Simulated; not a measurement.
# HfIN (layers cut from the bulk crystal): the gap up the ladder of methods, part 2 of 2

What gap does each level of theory give for HfIN (layers cut from the bulk crystal), and in what time?

Density functionals, hybrids and G0W0, plane waves, PAW. Known limits of the many-body steps: finite bands, screening cutoff and k mesh; no spin-orbit coupling in G0W0; screening cutoff under 40 eV in some runs.

So far. Step 3 (PBEsol+SOC on the 6×6×1 mesh): Over mesh and listed points the gap is 0.469 eV, from k = Γ to k = (0.333, 0.333, 0.000). The least direct gap found is 1.628 eV, at k = Γ. PBEsol+SOC against PBEsol: 0.469 − 0.884 = −0.415 eV, with the same mesh, set of files (read in its fully relativistic form for the spin-orbit run) and cutoff, and both edges at the same k points.

## Step 5: G0W0@PBEsol, 6×6×1 mesh, 504 empty bands, screening to 65 eV, PAW set soft_1 files

G0W0 replaces the xc potential by a self-energy built once from the orbitals of the start. Levels are corrected in the window of bands that the input names, at points of the mesh.

This step: G0W0 on PBEsol, plane waves, PAW; PAW set soft_1.

input.yaml

```yaml
crystal:
  lattice:
    - [3.6411327964, 0.0, 0.0]
    - [-1.8205663982, 3.1533135003, 0.0]
    - [0.0, 0.0, 36.9]
  atoms:
    - { symbol: I, position: [0.6069530733, 0.3930469267, 0.406882821] }
    - { symbol: Hf, position: [0.27361974, 0.72638026, 0.4657295367] }
    - { symbol: "N", position: [0.9402864067, 0.0597135933, 0.4764556396] }
    - { symbol: "N", position: [0.27361974, 0.72638026, 0.5235443604] }
    - { symbol: Hf, position: [0.9402864067, 0.0597135933, 0.5342704633] }
    - { symbol: I, position: [0.6069530733, 0.3930469267, 0.593117179] }
  periodic: [true, true, false]
kpoints:
  mp_grid: { grid: [6, 6, 1] }
hamiltonian:
  xc: pbesol
  pseudopotentials: { kind: paw, paw: { folder: soft_1 }, xc_functional: pbe }
scf:
  occupations: { method: fixed }
  convergence: { dr2_threshold: 1.0e-10 }
gw:
  n_empty_bands: 504
  ecut_chi: 65.0
  qp_bands: [v2, c2]
  qp_kpoints: band_edges
  screening: { model: contour_deformation }
```

Started as:

```sh
$ dft run input.yaml --threads 2 --pin off --max-ram 92160MiB --backend cuda --events-out ev --progress --plain --runs-dir out --devices 1 --max-vram 13GiB
```

Numbers of over 12 decimals in the logs are rounded to 6 here.

What it wrote:

```text
GPUs: using 1 of 1 available (devices: 1).
[...]
GPU FFT provider: cuFFT
GPU libraries: cuBLAS 13.8.2, cuFFT 12.4.0, cuSOLVER 12.3.4
Crystal: 6 atoms, lattice volume = 423.672 Å³
Basis set: ecut = 420 eV, 8163 PW (Γ)
Bands: 58, of which v1, the nominal top of the filled ones, is band 48 counted from 1 (47 counted from 0)
Symmetry: 12 space group operations
[...]
k-points: 7 of 36
[...]
1    50     -2.4348   -11.7148    -4.3575   -17.0745  0.7800    -1.4130    -1.4327  root
[...]
6    47     -7.2516   -19.9645     2.9337   -16.6283  0.7494    -7.6579    -7.6541  root
     6    48     -6.2042   -21.8258     2.9989   -18.6778  0.7600    -6.3536    -6.3533  root
     6    49     -4.0276   -11.4397    -3.6195   -15.9962  0.7905    -3.0775    -3.0905  root
     6    50     -2.7020   -10.6145    -4.3765   -15.9526  0.7864    -1.7217    -1.7405  root
[key lines of the parts left out:]
SCF converged after 15 iterations
Free energy (F): -46828.132806 eV
Fermi energy:    -4.912079 eV
```

It took 58 s on 1 × NVIDIA H100 80GB HBM3 (shared by 6 runs) with 2 threads of AMD EPYC 7R13 (Zen 3), shared host; peak memory 2.1 GiB.

Numbers from this step:

```yaml
bands_summed: 552
plane_waves_in_the_screening_matrix: 547
g0w0_gap_over_the_corrected_points: 2.371 eV
k_of_the_valence_top: 0, 0, 0
k_of_the_conduction_bottom: 0.3333, 0.3333, 0
starting_gap_on_the_mesh: 0.8845 eV
z_at_the_valence_top: 0.7875
z_at_the_conduction_bottom: 0.7905
least_direct_g0w0_gap_over_the_corrected_points: 3.263 eV
```

Over 6 of 7 irreducible mesh points the G0W0 gap is 2.371 eV, from k = Γ to k = (0.333, 0.333, 0.000). The PBEsol gap of this run on the mesh is 0.884 eV. The two states that bound the G0W0 gap lie that far apart at the start, so the correction of the gap is 2.371 − 0.884 = +1.487 eV. The program's warnings for this run: metallic iterate.

## Step 6: The ladder

Each gap is the least one over the points named; times are wall times on shared hosts, not benchmarks. A G0W0 time includes the run's own self-consistent start. Runs with listed points see these and the mesh alone, so an edge that moves elsewhere is missed. Rows marked * are further runs, not shown as steps, whose inputs differ from the G0W0 step on the same start in the columns given; solver thresholds can differ too.

```csv
level,mesh,"files, cutoff","bands summed, screening",points,gap (eV),valence top,conduction bottom,least direct gap (eV),time
PBEsol,6×6×1,"soft_1 PAW, 420 eV",-,mesh and path,0.884,Γ,"(0.333, 0.333, 0.000)",2.111,14 s
PBEsol+SOC,6×6×1,"soft_1 PAW, 420 eV",-,mesh and listed points,0.469,Γ,"(0.333, 0.333, 0.000)",1.628,16 s
HSE06,6×6×1,"soft_1 PAW, 420 eV",-,mesh and listed points,1.740,Γ,"(0.333, 0.333, 0.000)",2.960,49 s
G0W0@PBEsol*,6×6×1,"soft_1 PAW, 420 eV","255, 36 eV",6 of 7 irreducible mesh points,2.268,Γ,"(0.333, 0.333, 0.000)",3.083,25 s
G0W0@PBEsol,6×6×1,"soft_1 PAW, 420 eV","552, 65 eV",6 of 7 irreducible mesh points,2.371,Γ,"(0.333, 0.333, 0.000)",3.263,58 s
```

## Step 7: Outcome

```yaml
pbesol_over_mesh_and_path: 0.884 eV
pbesol_soc_over_mesh_and_listed_points: 0.469 eV
hse06_over_mesh_and_listed_points: 1.740 eV
g0w0_pbesol_552_bands_6x6x1_over_6_of_7_irreducible_mesh_points: 2.371 eV
known_limits: finite bands, screening cutoff and k mesh; no spin-orbit coupling in G0W0; screening cutoff under 40 eV in some runs
```

In words: The rows run from 0.469 eV (PBEsol+SOC) to 2.371 eV (G0W0@PBEsol (552 bands, 6×6×1)). They differ in bands and screening cutoff of G0W0 and the points over which the gap was sought as well as in level, so only pairs that share these are like for like. PBEsol+SOC against PBEsol: 0.469 − 0.884 = −0.415 eV, with the same mesh, set of files (read in its fully relativistic form for the spin-orbit run) and cutoff, and both edges at the same k points. The spin-orbit run sees mesh and listed points alone, so its gap is an upper bound: the coupling can move an edge off these points, and the change over the zone, its sign included where it is small, is not known. HSE06 against PBEsol: 1.740 − 0.884 = +0.856 eV, with the same mesh, files and cutoff, and both edges at the same k points. G0W0@PBEsol (552 bands, 6×6×1) moves the gap of its own start on the mesh by 2.371 − 0.884 = +1.487 eV, between the same two levels. Both edges that PBEsol shows over mesh and path lie at k points where levels were corrected. Levels at other points were not corrected, so a lower G0W0 gap elsewhere in the zone is not ruled out. What spin-orbit coupling does to the G0W0 levels was not computed, so no sum with the G0W0 gap is formed. For G0W0@PBEsol: from 255 bands and 36 eV to 552 bands and 65 eV the gap moves by 2.371 − 2.268 = +0.103 eV; bands and screening cutoff rise together, so their parts are not told apart. Two runs can't test a law of convergence, so the limit is not known. For G0W0@PBEsol (552 bands, 6×6×1): the program's warnings for this run: metallic iterate. For the further run with 255 bands on the 6×6×1 mesh, the program warns: metallic iterate. The G0W0 runs are scalar-relativistic. No pair of G0W0 runs that differ in the mesh alone is shown (6×6×1 is a supercell whose nearest images lie 22 Å apart), so the error from the mesh is not known here. G0W0 is shown with one set of atomic data (soft_1 PAW), so the error from the files is not known here. A screening cutoff under 40 eV is crude: G0W0@PBEsol with 255 bands at 36 eV.

[Paths, hosts, dates, memory and timing lines, banners, echoed tables and standing remarks are left out of the program output.]

[Logs are printed without paths, hosts, clocks, repeated set-up lines and the standing remarks that a program may print on its own settings, such as how far it seeks lower states.]

[Runs of the session that timed out or met a known fault of the program may be left out.]

[Cells called generated may have been cut or substituted from an entry of the Crystallography Open Database or the Materials Project.]

[Hosts, paths, dates, database ids (printed as entryN), source tags and the programs' standing remarks are cut or masked in the printed files.]
